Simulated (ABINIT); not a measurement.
# ZrSe2 (P-3m1): zone-centre phonons, part 3 of 3

Which modes does ZrSe2 (P-3m1) have at the zone centre?

ABINIT 10.8.3; DFT LDA, scalar-relativistic, plane waves, JTH PAW pseudopotentials.

So far. Step 3 (Relaxation): The volume changes by -9.1 % in this run and stands -9.1 % from the first cell. Step 5 (Zone-centre response): The acoustic modes at Γ come out as far as 1.4 cm⁻¹ from zero, where they should vanish, a small numerical error. The relaxed cell has a = 3.695, c = 5.948 Å (conventional setting).

The database entry behind the starting cell differs from later determinations by our own check (c about 0.8 % long), so it need not match the best structure at ambient conditions.

### 6. Zone-centre analysis

anaddb reads the merged derivatives and imposes the acoustic sum rule.

Contents of anaddb.abi:

```
ddb_filepath "gamma_DDB"
output_file "anaddb.abo"
outdata_prefix "anaddb"
asr 1
chneut 1
enunit 2
eivec 1
nph1l 1
qph1l 0.0 0.0 0.0 1.0
```

Contents of mrgddb.in:

```
gamma_DDB
merged
1
dfpt_gammao_DDB
```

Started as:

```sh
> mrgddb < mrgddb.in > mrgddb.log
> OMP_NUM_THREADS=1 anaddb anaddb.abi > anaddb.log
```

anaddb.abo, the main output file:

```text
-outvars_anaddb: echo values of input variables ----------------------

 Miscellaneous information :
      enunit         2
       eivec         1
         asr         1
 First list of wavevector (reduced coord.) :
       nph1l         1
       qph1l
                     0.00000000E+00  0.00000000E+00  0.00000000E+00    1.000E+00

================================================================================

 read the DDB information and perform some checks

  ==== Info on the Cryst% object ====
 Real(R)+Recip(G) space primitive vectors, cartesian coordinates (Bohr,Bohr^-1):
 R(1)=  6.9826775  0.0000000  0.0000000  G(1)=  0.1432115  0.0826832  0.0000000
 R(2)= -3.4913387  6.0471761  0.0000000  G(2)=  0.0000000  0.1653664  0.0000000
 R(3)=  0.0000000  0.0000000 11.2393279  G(3)=  0.0000000  0.0000000  0.0889733
 Unit cell volume ucvol=  4.7458602E+02 bohr^3
 Angles (23,13,12)=  9.00000000E+01  9.00000000E+01  1.20000000E+02 degrees
 Time-reversal symmetry is present
 Reduced atomic positions [iatom, xred, symbol]:
    1)    0.0000000  0.0000000  0.0000000  Zr
    2)    0.3333333  0.6666667  0.2660416  Se
    3)    0.6666667  0.3333333  0.7339584  Se

 DDB file with 1 blocks has been read.

================================================================================

 Treat the first list of vectors

  Phonon wavevector (reduced coordinates) :  0.00000  0.00000  0.00000
 Phonon energies in Hartree :
   0.000000E+00  0.000000E+00  0.000000E+00  5.117721E-04  5.117721E-04
   6.554597E-04  6.554597E-04  8.774544E-04  1.149003E-03
 Phonon energies in meV     :
-  0.000000E+00  0.000000E+00  0.000000E+00  1.392603E+01  1.392603E+01
-  1.783597E+01  1.783597E+01  2.387675E+01  3.126596E+01
 Phonon frequencies in cm-1    :
-  0.000000E+00  0.000000E+00  0.000000E+00  1.123210E+02  1.123210E+02
-  1.438568E+02  1.438568E+02  1.925790E+02  2.521770E+02
 Phonon frequencies in Thz     :
-  0.000000E+00  0.000000E+00  0.000000E+00  3.367299E+00  3.367299E+00
-  4.312718E+00  4.312718E+00  5.773373E+00  7.560076E+00
 Phonon energies in Kelvin  :
-  0.000000E+00  0.000000E+00  0.000000E+00  1.616049E+02  1.616049E+02
-  2.069778E+02  2.069778E+02  2.770782E+02  3.628264E+02

 Eigendisplacements
 (will be given, for each mode : in cartesian coordinates
   for each atom the real part of the displacement vector,
   then the imaginary part of the displacement vector - absolute values smaller than 1.0d-7 are set to zero)
  Mode number    1   Energy    0.000000E+00
 Attention : low frequency mode.
   (Could be unstable or acoustic mode)
-  1  0.00000000E+00  0.00000000E+00  1.48386616E-03
-     0.00000000E+00  0.00000000E+00  0.00000000E+00
-  2  0.00000000E+00  0.00000000E+00  1.48386617E-03
-     0.00000000E+00  0.00000000E+00  0.00000000E+00
-  3  0.00000000E+00  0.00000000E+00  1.48386617E-03
-     0.00000000E+00  0.00000000E+00  0.00000000E+00
  Mode number    2   Energy    0.000000E+00
 Attention : low frequency mode.
   (Could be unstable or acoustic mode)
-  1  0.00000000E+00 -1.48386721E-03  0.00000000E+00
-     0.00000000E+00  0.00000000E+00  0.00000000E+00
-  2  0.00000000E+00 -1.48386556E-03  0.00000000E+00
-     0.00000000E+00  0.00000000E+00  0.00000000E+00
-  3  0.00000000E+00 -1.48386556E-03  0.00000000E+00
-     0.00000000E+00  0.00000000E+00  0.00000000E+00
  Mode number    3   Energy    0.000000E+00
 Attention : low frequency mode.
   (Could be unstable or acoustic mode)
-  1  1.48386721E-03  0.00000000E+00  0.00000000E+00
-     0.00000000E+00  0.00000000E+00  0.00000000E+00
-  2  1.48386556E-03  0.00000000E+00  0.00000000E+00
-     0.00000000E+00  0.00000000E+00  0.00000000E+00
-  3  1.48386556E-03  0.00000000E+00  0.00000000E+00
-     0.00000000E+00  0.00000000E+00  0.00000000E+00
  Mode number    4   Energy    5.117721E-04
-  1  0.00000000E+00  1.95235401E-03  0.00000000E+00
-     0.00000000E+00  0.00000000E+00  0.00000000E+00
-  2  0.00000000E+00 -1.12779724E-03  0.00000000E+00
-     0.00000000E+00  0.00000000E+00  0.00000000E+00
-  3  0.00000000E+00 -1.12779724E-03  0.00000000E+00
-     0.00000000E+00  0.00000000E+00  0.00000000E+00
  Mode number    5   Energy    5.117721E-04
-  1  1.95235401E-03  0.00000000E+00  0.00000000E+00
-     0.00000000E+00  0.00000000E+00  0.00000000E+00
-  2 -1.12779724E-03  0.00000000E+00  0.00000000E+00
-     0.00000000E+00  0.00000000E+00  0.00000000E+00
-  3 -1.12779724E-03  0.00000000E+00  0.00000000E+00
-     0.00000000E+00  0.00000000E+00  0.00000000E+00
  Mode number    6   Energy    6.554597E-04
-  1  0.00000000E+00  0.00000000E+00  0.00000000E+00
-     0.00000000E+00  0.00000000E+00  0.00000000E+00
-  2  0.00000000E+00  1.86380890E-03  0.00000000E+00
-     0.00000000E+00  0.00000000E+00  0.00000000E+00
-  3  0.00000000E+00 -1.86380890E-03  0.00000000E+00
-     0.00000000E+00  0.00000000E+00  0.00000000E+00
  Mode number    7   Energy    6.554597E-04
-  1  0.00000000E+00  0.00000000E+00  0.00000000E+00
-     0.00000000E+00  0.00000000E+00  0.00000000E+00
-  2  1.86380890E-03  0.00000000E+00  0.00000000E+00
-     0.00000000E+00  0.00000000E+00  0.00000000E+00
-  3 -1.86380890E-03  0.00000000E+00  0.00000000E+00
-     0.00000000E+00  0.00000000E+00  0.00000000E+00
  Mode number    8   Energy    8.774544E-04
;  1  0.00000000E+00  0.00000000E+00  0.00000000E+00
;     0.00000000E+00  0.00000000E+00  0.00000000E+00
;  2  0.00000000E+00  0.00000000E+00  1.86380890E-03
;     0.00000000E+00  0.00000000E+00  0.00000000E+00
;  3  0.00000000E+00  0.00000000E+00 -1.86380890E-03
;     0.00000000E+00  0.00000000E+00  0.00000000E+00
  Mode number    9   Energy    1.149003E-03
;  1  0.00000000E+00  0.00000000E+00  1.95235481E-03
;     0.00000000E+00  0.00000000E+00  0.00000000E+00
;  2  0.00000000E+00  0.00000000E+00 -1.12779644E-03
;     0.00000000E+00  0.00000000E+00  0.00000000E+00
;  3  0.00000000E+00  0.00000000E+00 -1.12779644E-03
;     0.00000000E+00  0.00000000E+00  0.00000000E+00

 Analysis of degeneracies and characters (maximum tolerance=1.00E-06 a.u.)
 For each vibration mode, or group of modes if degenerate,
 the characters are given for each symmetry operation (see the list in the log file).
 Symmetry characters of vibration mode #   1
       degenerate with vibration modes #   2 to    3
  3.0 -3.0  1.0 -1.0 -0.0  0.0  1.0 -1.0 -0.0  0.0  1.0 -1.0
 Symmetry characters of vibration mode #   4
        degenerate with vibration mode #   5
  2.0 -2.0  0.0  0.0 -1.0  1.0  0.0 -0.0 -1.0  1.0 -0.0  0.0
 Symmetry characters of vibration mode #   6
        degenerate with vibration mode #   7
  2.0  2.0 -0.0 -0.0 -1.0 -1.0  0.0  0.0 -1.0 -1.0  0.0  0.0
 Symmetry characters of vibration mode #   8
  1.0  1.0  1.0  1.0  1.0  1.0  1.0  1.0  1.0  1.0  1.0  1.0
 Symmetry characters of vibration mode #   9
  1.0 -1.0  1.0 -1.0  1.0 -1.0  1.0 -1.0  1.0 -1.0  1.0 -1.0
-
```

Wall time 0.55 s (1 thread of Arm Neoverse N1, shared host).

No LO-TO term; unit eigenvectors of the mass-weighted matrix, from anaddb's displacements. Modes at Γ, with each element's share of the kinetic energy:

| mode | frequency (cm⁻¹) | Zr % | Se % |
| --- | --- | --- | --- |
| 1 | 0.0 | 37 | 63 |
| 2 | 0.0 | 37 | 63 |
| 3 | 0.0 | 37 | 63 |
| 4 | 112.3 | 63 | 37 |
| 5 | 112.3 | 63 | 37 |
| 6 | 143.9 | 0 | 100 |
| 7 | 143.9 | 0 | 100 |
| 8 | 192.6 | 0 | 100 |
| 9 | 252.2 | 63 | 37 |

Displacements in mode 5 (112.3 cm⁻¹), the largest set to 1:
```
Zr1  1.00  0.00  0.00
Se2 -0.58  0.00  0.00
Se3 -0.58  0.00  0.00
```

Displacements in mode 7 (143.9 cm⁻¹), the largest set to 1:
```
Zr1  0.00  0.00  0.00
Se2  1.00  0.00  0.00
Se3 -1.00  0.00  0.00
```

The rule moves no optical mode by more than 0.1 cm⁻¹.

### 7. Sum rules set otherwise (asr 0)

Without the rule the raw error of the acoustic modes shows.

Edit anaddb.abi of step 6 so:

```diff
@@ -3,4 +3,4 @@
 outdata_prefix "anaddb"
-asr 1
-chneut 1
+asr 0
+chneut 0
 enunit 2
```

mrgddb.in is that of step 6.

anaddb.abo, the main output file:

```text
-outvars_anaddb: echo values of input variables ----------------------

 Miscellaneous information :
      enunit         2
       eivec         1
      chneut         0
 First list of wavevector (reduced coord.) :
       nph1l         1
       qph1l
                     0.00000000E+00  0.00000000E+00  0.00000000E+00    1.000E+00

================================================================================

 read the DDB information and perform some checks

  ==== Info on the Cryst% object ====
 Real(R)+Recip(G) space primitive vectors, cartesian coordinates (Bohr,Bohr^-1):
 R(1)=  6.9826775  0.0000000  0.0000000  G(1)=  0.1432115  0.0826832  0.0000000
 R(2)= -3.4913387  6.0471761  0.0000000  G(2)=  0.0000000  0.1653664  0.0000000
 R(3)=  0.0000000  0.0000000 11.2393279  G(3)=  0.0000000  0.0000000  0.0889733
 Unit cell volume ucvol=  4.7458602E+02 bohr^3
 Angles (23,13,12)=  9.00000000E+01  9.00000000E+01  1.20000000E+02 degrees
 Time-reversal symmetry is present
 Reduced atomic positions [iatom, xred, symbol]:
    1)    0.0000000  0.0000000  0.0000000  Zr
    2)    0.3333333  0.6666667  0.2660416  Se
    3)    0.6666667  0.3333333  0.7339584  Se

 DDB file with 1 blocks has been read.

================================================================================

 Treat the first list of vectors

  Phonon wavevector (reduced coordinates) :  0.00000  0.00000  0.00000
 Phonon energies in Hartree :
   8.531959E-07  6.485425E-06  6.485425E-06  5.118029E-04  5.118029E-04
   6.555029E-04  6.555029E-04  8.774271E-04  1.149019E-03
 Phonon energies in meV     :
-  2.321664E-02  1.764774E-01  1.764774E-01  1.392687E+01  1.392687E+01
-  1.783714E+01  1.783714E+01  2.387601E+01  3.126639E+01
 Phonon frequencies in cm-1    :
-  1.872549E-01  1.423386E+00  1.423386E+00  1.123277E+02  1.123277E+02
-  1.438663E+02  1.438663E+02  1.925730E+02  2.521805E+02
 Phonon frequencies in Thz     :
-  5.613759E-03  4.267204E-02  4.267205E-02  3.367501E+00  3.367501E+00
-  4.313002E+00  4.313002E+00  5.773193E+00  7.560180E+00
 Phonon energies in Kelvin  :
-  2.694179E-01  2.047935E+00  2.047935E+00  1.616146E+02  1.616146E+02
-  2.069914E+02  2.069914E+02  2.770695E+02  3.628314E+02

 Eigendisplacements
 (will be given, for each mode : in cartesian coordinates
   for each atom the real part of the displacement vector,
   then the imaginary part of the displacement vector - absolute values smaller than 1.0d-7 are set to zero)
  Mode number    1   Energy    8.531959E-07
 Attention : low frequency mode.
   (Could be unstable or acoustic mode)
;  1  0.00000000E+00  0.00000000E+00  1.48377123E-03
;     0.00000000E+00  0.00000000E+00  0.00000000E+00
;  2  0.00000000E+00  0.00000000E+00  1.48392100E-03
;     0.00000000E+00  0.00000000E+00  0.00000000E+00
;  3  0.00000000E+00  0.00000000E+00  1.48392100E-03
;     0.00000000E+00  0.00000000E+00  0.00000000E+00
  Mode number    2   Energy    6.485425E-06
 Attention : low frequency mode.
   (Could be unstable or acoustic mode)
-  1  0.00000000E+00 -1.48400968E-03  0.00000000E+00
-     0.00000000E+00  0.00000000E+00  0.00000000E+00
-  2  0.00000000E+00 -1.48378326E-03  0.00000000E+00
-     0.00000000E+00  0.00000000E+00  0.00000000E+00
-  3  0.00000000E+00 -1.48378326E-03  0.00000000E+00
-     0.00000000E+00  0.00000000E+00  0.00000000E+00
  Mode number    3   Energy    6.485425E-06
 Attention : low frequency mode.
   (Could be unstable or acoustic mode)
-  1  1.48400968E-03  0.00000000E+00  0.00000000E+00
-     0.00000000E+00  0.00000000E+00  0.00000000E+00
-  2  1.48378326E-03  0.00000000E+00  0.00000000E+00
-     0.00000000E+00  0.00000000E+00  0.00000000E+00
-  3  1.48378326E-03  0.00000000E+00  0.00000000E+00
-     0.00000000E+00  0.00000000E+00  0.00000000E+00
  Mode number    4   Energy    5.118029E-04
-  1  0.00000000E+00 -1.95224571E-03  0.00000000E+00
-     0.00000000E+00  0.00000000E+00  0.00000000E+00
-  2  0.00000000E+00  1.12790552E-03  0.00000000E+00
-     0.00000000E+00  0.00000000E+00  0.00000000E+00
-  3  0.00000000E+00  1.12790552E-03  0.00000000E+00
-     0.00000000E+00  0.00000000E+00  0.00000000E+00
  Mode number    5   Energy    5.118029E-04
-  1  1.95224571E-03  0.00000000E+00  0.00000000E+00
-     0.00000000E+00  0.00000000E+00  0.00000000E+00
-  2 -1.12790552E-03  0.00000000E+00  0.00000000E+00
-     0.00000000E+00  0.00000000E+00  0.00000000E+00
-  3 -1.12790552E-03  0.00000000E+00  0.00000000E+00
-     0.00000000E+00  0.00000000E+00  0.00000000E+00
  Mode number    6   Energy    6.555029E-04
-  1  0.00000000E+00  0.00000000E+00  0.00000000E+00
-     0.00000000E+00  0.00000000E+00  0.00000000E+00
-  2  0.00000000E+00  1.86380890E-03  0.00000000E+00
-     0.00000000E+00  0.00000000E+00  0.00000000E+00
-  3  0.00000000E+00 -1.86380890E-03  0.00000000E+00
-     0.00000000E+00  0.00000000E+00  0.00000000E+00
  Mode number    7   Energy    6.555029E-04
-  1  0.00000000E+00  0.00000000E+00  0.00000000E+00
-     0.00000000E+00  0.00000000E+00  0.00000000E+00
-  2  1.86380890E-03  0.00000000E+00  0.00000000E+00
-     0.00000000E+00  0.00000000E+00  0.00000000E+00
-  3 -1.86380890E-03  0.00000000E+00  0.00000000E+00
-     0.00000000E+00  0.00000000E+00  0.00000000E+00
  Mode number    8   Energy    8.774271E-04
;  1  0.00000000E+00  0.00000000E+00  0.00000000E+00
;     0.00000000E+00  0.00000000E+00  0.00000000E+00
;  2  0.00000000E+00  0.00000000E+00  1.86380890E-03
;     0.00000000E+00  0.00000000E+00  0.00000000E+00
;  3  0.00000000E+00  0.00000000E+00 -1.86380890E-03
;     0.00000000E+00  0.00000000E+00  0.00000000E+00
  Mode number    9   Energy    1.149019E-03
;  1  0.00000000E+00  0.00000000E+00  1.95242695E-03
;     0.00000000E+00  0.00000000E+00  0.00000000E+00
;  2  0.00000000E+00  0.00000000E+00 -1.12772429E-03
;     0.00000000E+00  0.00000000E+00  0.00000000E+00
;  3  0.00000000E+00  0.00000000E+00 -1.12772429E-03
;     0.00000000E+00  0.00000000E+00  0.00000000E+00

 Analysis of degeneracies and characters (maximum tolerance=1.00E-06 a.u.)
 For each vibration mode, or group of modes if degenerate,
 the characters are given for each symmetry operation (see the list in the log file).
 Symmetry characters of vibration mode #   1
  1.0 -1.0  1.0 -1.0  1.0 -1.0  1.0 -1.0  1.0 -1.0  1.0 -1.0
 Symmetry characters of vibration mode #   2
        degenerate with vibration mode #   3
  2.0 -2.0  0.0  0.0 -1.0  1.0  0.0 -0.0 -1.0  1.0  0.0  0.0
 Symmetry characters of vibration mode #   4
        degenerate with vibration mode #   5
  2.0 -2.0  0.0 -0.0 -1.0  1.0 -0.0  0.0 -1.0  1.0  0.0  0.0
 Symmetry characters of vibration mode #   6
        degenerate with vibration mode #   7
  2.0  2.0 -0.0 -0.0 -1.0 -1.0  0.0  0.0 -1.0 -1.0 -0.0 -0.0
 Symmetry characters of vibration mode #   8
  1.0  1.0  1.0  1.0  1.0  1.0  1.0  1.0  1.0  1.0  1.0  1.0
 Symmetry characters of vibration mode #   9
  1.0 -1.0  1.0 -1.0  1.0 -1.0  1.0 -1.0  1.0 -1.0  1.0 -1.0
-
```

Elapsed: 0.53 s, on 1 thread.

Zone-centre frequencies as printed; negative means imaginary. Modes:

| mode | frequency (cm⁻¹) |
| --- | --- |
| 1 | 0.19 |
| 2 | 1.42 |
| 3 | 1.42 |
| 4 | 112.3 |
| 5 | 112.3 |
| 6 | 143.9 |
| 7 | 143.9 |
| 8 | 192.6 |
| 9 | 252.2 |

### 8. Results

| Quantity | Value |
| --- | --- |
| space group after relaxation | P-3m1 |
| volume per atom | 23.4 Å³ |
| highest optical zone-centre mode (no LO-TO term) | 252.2 cm⁻¹ |
| lowest optical zone-centre mode | 112.3 cm⁻¹ |
| imaginary optical modes at the zone centre (no q mesh in this session) | none |

What this shows: At the LDA level the optical modes of ZrSe2 (P-3m1) at the zone centre run from 112 to 252 cm⁻¹. These are harmonic frequencies at zero temperature: anharmonic shifts and linewidths and thermal expansion are left out. The relaxed cell is 9 % smaller in volume than the measured one, and all results belong to that cell. The gap is closed at this level, which can be the usual underestimate of semilocal functionals and leaves polar modes without their LO-TO splitting; the narrow smearing kept for a small-gap crystal asks for a denser k mesh than was used.

[Host names and launcher messages were left out of these logs when they were recorded.]

[Logs are printed without paths, hosts, clocks, repeated set-up lines and the standing remarks that a program may print on its own settings, such as how far it seeks lower states.]

[Hosts, paths, dates, database ids (printed as entryN), source tags and the programs' standing remarks are cut or masked in the printed files.]
